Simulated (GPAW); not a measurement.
## How CdSe absorbs and reflects light

Wanted: where CdSe starts to absorb, how strongly, and its refractive index.

Method: DFT, LDA, plane-wave PAW (GPAW data sets), scalar-relativistic, RPA, optical limit, in GPAW 26.7.0.

Report form: the programs' logs are mostly left out.

### 1. Starting point

It takes space group F-43m (No. 216, cubic). The conventional cell has a = 6.141 Å, b = 6.141 Å, c = 6.141 Å, α = 90.00°, β = 90.00°, γ = 90.00°. Cd has 4 Se at 2.66 Å nearest. Nearest to Se lie 4 Cd at 2.66 Å. Farther neighbours and most contacts between anions are not listed.

### 2. Ground state

The self-consistent density comes first; it also tells whether there is a gap, which decides the occupations and the need for a Drude term.

This step: DFT, LDA, plane-wave PAW (GPAW data sets), scalar-relativistic, ground state (GPAW 26.7.0).

File gs.py:

```python
from ase import Atoms
from ase.dft.bandgap import bandgap
from gpaw import GPAW, PW, FermiDirac

atoms = Atoms(['Cd', 'Se'],
              cell=[[0.000000000000, 3.070271198600, 3.070271198600],
                    [3.070271198600, 0.000000000000, 3.070271198600],
                    [3.070271198600, 3.070271198600, 0.000000000000]],
              scaled_positions=[[0.000000000000, 0.000000000000, 0.000000000000],
                                [0.250000000000, 0.250000000000, 0.250000000000]],
              pbc=[True, True, True])
atoms.calc = GPAW(mode=PW(500), xc='LDA', kpts={'size': (6, 6, 6), 'gamma': True},
                  occupations=FermiDirac(0.05), maxiter=150, txt='gs.txt')
print('energy (eV)', atoms.get_potential_energy())
print('Fermi level (eV)', atoms.calc.get_fermi_level())
print('valence electrons', atoms.calc.get_number_of_electrons())
print('gap (eV)', bandgap(atoms.calc, output=None)[0])
print('direct gap (eV)', bandgap(atoms.calc, direct=True, output=None)[0])
atoms.calc.write('gs.gpw')
```

On the command line:

```bash
OMP_NUM_THREADS=1 python gs.py
```

The job ended after 7.4 s (1 thread of Arm Neoverse V1, shared host; peak memory 0.14 GiB).

Read-outs, printed or worked out from the files:

- energy: -6.918 eV
- Fermi energy: 3.189 eV
- gap on the k-mesh: 0.2669 eV
- direct gap on the mesh: 0.2669 eV
- electrons: 18

There is a gap, 0.27 eV on this mesh (points off the mesh can give less), so no carriers' term is needed.

### 3. Bands for the response

At the fixed density, many empty bands are solved on the mesh of the response, since the spectrum sums over them.

This step: DFT, LDA, plane-wave PAW (GPAW data sets), scalar-relativistic, bands at fixed density (GPAW 26.7.0).

File nscf.py:

```python
from ase.dft.bandgap import bandgap
from gpaw import GPAW, FermiDirac

calc = GPAW('gs.gpw').fixed_density(kpts={'size': (10, 10, 10), 'gamma': True}, nbands=43, convergence={'bands': 37},
                                    occupations=FermiDirac(0.001), txt='nscf.txt')
print('gap (eV)', bandgap(calc, output=None)[0])
print('direct gap (eV)', bandgap(calc, direct=True, output=None)[0])
print('top band over the Fermi level (eV)', min(calc.get_eigenvalues(kpt=k)[36] for k in range(len(calc.get_ibz_k_points()))) - calc.get_fermi_level())
calc.write('full.gpw', mode='all')
```

On the command line:

```bash
OMP_NUM_THREADS=1 python nscf.py
```

Run time: 95 s. Hardware: 1 thread; peak memory 0.21 GiB.

### 4. Dielectric function, RPA

Transitions between filled and empty bands, summed over the zone, give the optical response, so mesh, band count and broadening shape it.

The induced potential is part of this response.

This step: DFT, LDA, plane-wave PAW (GPAW data sets), scalar-relativistic, RPA, optical limit (GPAW 26.7.0).

File df.py:

```python
from gpaw.response.df import DielectricFunction

df = DielectricFunction('full.gpw', frequencies={'type': 'nonlinear', 'domega0': 0.03, 'omega2': 8},
                        ecut=50,
                        eta=0.15,
                        nbands=37,
                        txt='df.txt')
for direction in ['x']:
    df.get_dielectric_function(xc='RPA', direction=direction, filename=f'df_{direction}.csv')
```

On the command line:

```bash
OMP_NUM_THREADS=1 python df.py
```

Elapsed: 12 s, on 1 thread; peak memory 0.3 GiB.

Read-outs, printed or worked out from the files:

```
electronic dielectric constant ε∞, mean over x, y and z (by symmetry where fewer were run) : 25.54
```

Some rows of df_x.csv (energy; Re and Im without local fields; Re and Im with them):

```text
0.000000, 26.412582, 0.000000, 25.543663, 0.000000
0.429336, 2.615004, 8.986611, 1.777625, 8.993469
0.878195, 7.556695, 1.647707, 6.668236, 1.618175
1.347938, 6.464636, 3.004476, 5.560205, 2.943442
1.840057, 8.065295, 3.038263, 7.054230, 2.885485
2.356191, 9.011447, 3.542652, 7.851339, 3.220757
2.898142, 7.111574, 4.805853, 5.995647, 4.363628
3.467895, 4.602523, 6.912330, 3.853141, 6.353969
4.067647, 5.942906, 5.754490, 4.709478, 4.911510
4.699832, 6.159583, 6.334878, 4.647561, 4.987182
5.367152, 1.502646, 8.961151, 1.502591, 7.110297
6.072622, 0.359687, 5.091919, 0.031614, 4.004297
6.819608, -0.316479, 7.194139, 0.835205, 5.202972
7.611886, -2.643265, 5.111799, -0.651757, 4.719961
8.453705, -2.034630, 2.495268, -1.393523, 2.626176
9.349861, -1.081759, 1.624426, -0.770220, 1.531369
10.305790, -0.634873, 1.595508, -0.241828, 1.389628
11.327680, -0.617570, 1.245155, -0.167629, 1.226233
12.422601, -0.160162, 0.808276, 0.004508, 0.816433
13.598673, 0.180918, 0.905821, 0.332651, 0.743919
```

The Im ε, E ∥ x has structure finer than the step of the table below, so its rows give means over 0.5 eV, whole bins alone (the curve runs from 0 to 14.0 eV). Peaks (eV: height): 0.27: 19.2, 5.12: 7.49.

Sum at mesh points, not converged in k; values under the direct gap are tails of Lorentzian lines. Im ε, E ∥ x against photon energy; means over each step:

photon energy (eV), Im ε, E ∥ x and a bar:
```
      0.5        8.1 ##############################
      1.0        2.5 #######
      1.5        2.6 ########
      2.0        3.0 #########
      2.5        4.5 ###############
      3.0        5.2 ##################
      3.5        5.8 #####################
      4.0        4.8 #################
      4.5        5.0 ##################
      5.0        7.0 ##########################
      5.5        6.7 ########################
      6.0        4.4 ###############
      6.5        4.6 ################
      7.0        5.3 ###################
      7.5        4.6 ################
      8.0        3.5 ###########
      8.5        2.5 #######
      9.0        1.7 ####
      9.5        1.5 ###
     10.0        1.3 ##
     10.5        1.3 ###
     11.0        1.1 ##
     11.5        1.1 ##
     12.0        0.9 #
     12.5        0.8 
     13.0        0.7 
     13.5        0.7
```

The reflectivity at normal incidence, E ∥ x has structure finer than the step of the table below, so its rows give means over 0.5 eV, whole bins alone (the curve runs from 0 to 14.0 eV). Peaks (eV: height): 0.24: 48.0, 1.18: 25.7, 3.18: 28.8, 5.56: 35.2, 8.03: 42.4, 11.63: 26.0.

Sum at mesh points, not converged in k. Reflectivity at normal incidence, E ∥ x against photon energy; means over each step:

photon energy (eV), reflectivity at normal incidence, E ∥ x (%) and a bar from the least value:
```
      0.5       29.9 ###################
      1.0       22.5 ############
      1.5       21.1 ###########
      2.0       23.0 #############
      2.5       26.1 ################
      3.0       26.1 ################
      3.5       26.3 ################
      4.0       23.2 #############
      4.5       23.9 #############
      5.0       30.0 ###################
      5.5       33.6 #######################
      6.0       28.4 ##################
      6.5       24.5 ##############
      7.0       31.7 #####################
      7.5       33.4 ######################
      8.0       41.2 ##############################
      8.5       39.1 ############################
      9.0       37.2 ##########################
      9.5       30.9 ####################
     10.0       26.4 ################
     10.5       23.5 #############
     11.0       22.0 ############
     11.5       23.3 #############
     12.0       20.8 ##########
     12.5       17.2 #######
     13.0       13.2 ###
     13.5        9.9
```

The Im ε, E ∥ x has structure finer than the step of the table below, so its rows give means over 0.5 eV, whole bins alone (the curve runs from 0 to 14.0 eV). Peaks (eV: height): without local fields 0.27: 19.3, 3.18: 7.27, 5.08: 9.49, 6.55: 7.65; with local fields 0.27: 19.2, 5.12: 7.49.

Sum at mesh points, not converged in k; values under the direct gap are tails of Lorentzian lines. The Im ε, E ∥ x by photon energy; means over each step:

```csv
photon energy (eV),without local fields,with local fields
0.5,8.07,8.07
1.0,2.58,2.52
1.5,2.71,2.62
2.0,3.17,2.98
2.5,4.87,4.47
3.0,5.80,5.21
3.5,6.36,5.82
4.0,5.48,4.79
4.5,6.10,5.05
5.0,8.93,6.96
5.5,8.26,6.72
6.0,5.65,4.45
6.5,6.90,4.61
7.0,6.78,5.29
7.5,5.18,4.57
8.0,3.16,3.49
8.5,2.33,2.46
9.0,1.76,1.74
9.5,1.59,1.49
10.0,1.46,1.30
10.5,1.47,1.33
11.0,1.24,1.14
11.5,1.04,1.11
12.0,0.809,0.850
12.5,0.768,0.769
13.0,0.777,0.716
13.5,0.856,0.726
```

The loss function −Im 1/ε at q → 0, E ∥ x has structure finer than the step of the table below, so its rows give means over 0.5 eV, whole bins alone (the curve runs from 0 to 14.0 eV). Peaks (eV: height): 12.67: 1.42.

Sum at mesh points, not converged in k; values under the direct gap are tails of Lorentzian lines. The loss function −Im 1/ε at q → 0, E ∥ x by energy loss; means over each step:

```csv
energy loss (eV),"loss function −Im 1/ε at q → 0, E ∥ x"
0.5,0.0972
1.0,0.0426
1.5,0.0558
2.0,0.0507
2.5,0.0603
3.0,0.0776
3.5,0.116
4.0,0.119
4.5,0.120
5.0,0.109
5.5,0.147
6.0,0.227
6.5,0.200
7.0,0.187
7.5,0.214
8.0,0.229
8.5,0.306
9.0,0.420
9.5,0.560
10.0,0.697
10.5,0.717
11.0,0.848
11.5,0.859
12.0,1.15
12.5,1.30
13.0,1.34
13.5,1.20
```

Optical constants at common wavelengths, from n + ik = √ε:

```csv
wavelength (nm),n,k,R (%),1/α
1550,2.47,0.346,18.7,357 nm
1064,2.86,0.693,25.7,122 nm
800,2.62,0.430,21.2,148 nm
633,2.70,0.523,22.6,96 nm
405,2.82,0.936,27.1,34 nm
365,2.50,1.303,28.3,22 nm
308,2.37,0.969,22.9,25 nm
```

Below the direct gap, k and the depth come from the tails of the Lorentzian lines, not from transitions.

Rows near the edge hang on the gap, which this functional as a rule makes too small, and phonon-assisted absorption is left out.

### 5. Results

```yaml
electronic_dielectric_constant_eps_infinity_mean_over_x_y_and_z_by_symmetry_where_fewer_were_run_rpa: 25.5
```

In words: At this level (LDA, RPA) CdSe has ε∞ = 25.5 and n = 2.47 at 1550 nm. On the mesh the gap is 0.27 eV and the least direct gap 0.27 eV. Local fields change the static value along x from 26.41 to 25.54 (-3 %). Excitons and phonon-assisted transitions are missing; LDA gaps are as a rule too small, which pulls the onset down and ε∞ up. The gap is small and seen on the mesh alone; bands may touch between the points, and no carriers' term was added. In this version of GPAW the matrix elements of the optical limit are incomplete, which can lower ε − 1 by up to a tenth where first-row anions or d states rule, and shift it by more in d metals. The sum runs over mesh points 0.18 Å⁻¹ apart with no interpolation, so peaks are partly noise of the mesh; over so small a direct gap single mesh points weigh heavily, so ε∞, n and their changes from run to run can be far off.

[Machine, clock and banner lines and Python warnings are left out of the logs.]

[Logs are printed without paths, hosts, clocks, repeated set-up lines and the standing remarks that a program may print on its own settings, such as how far it seeks lower states.]

[Hosts, paths, dates, database ids (printed as entryN), source tags and the programs' standing remarks are cut or masked in the printed files.]
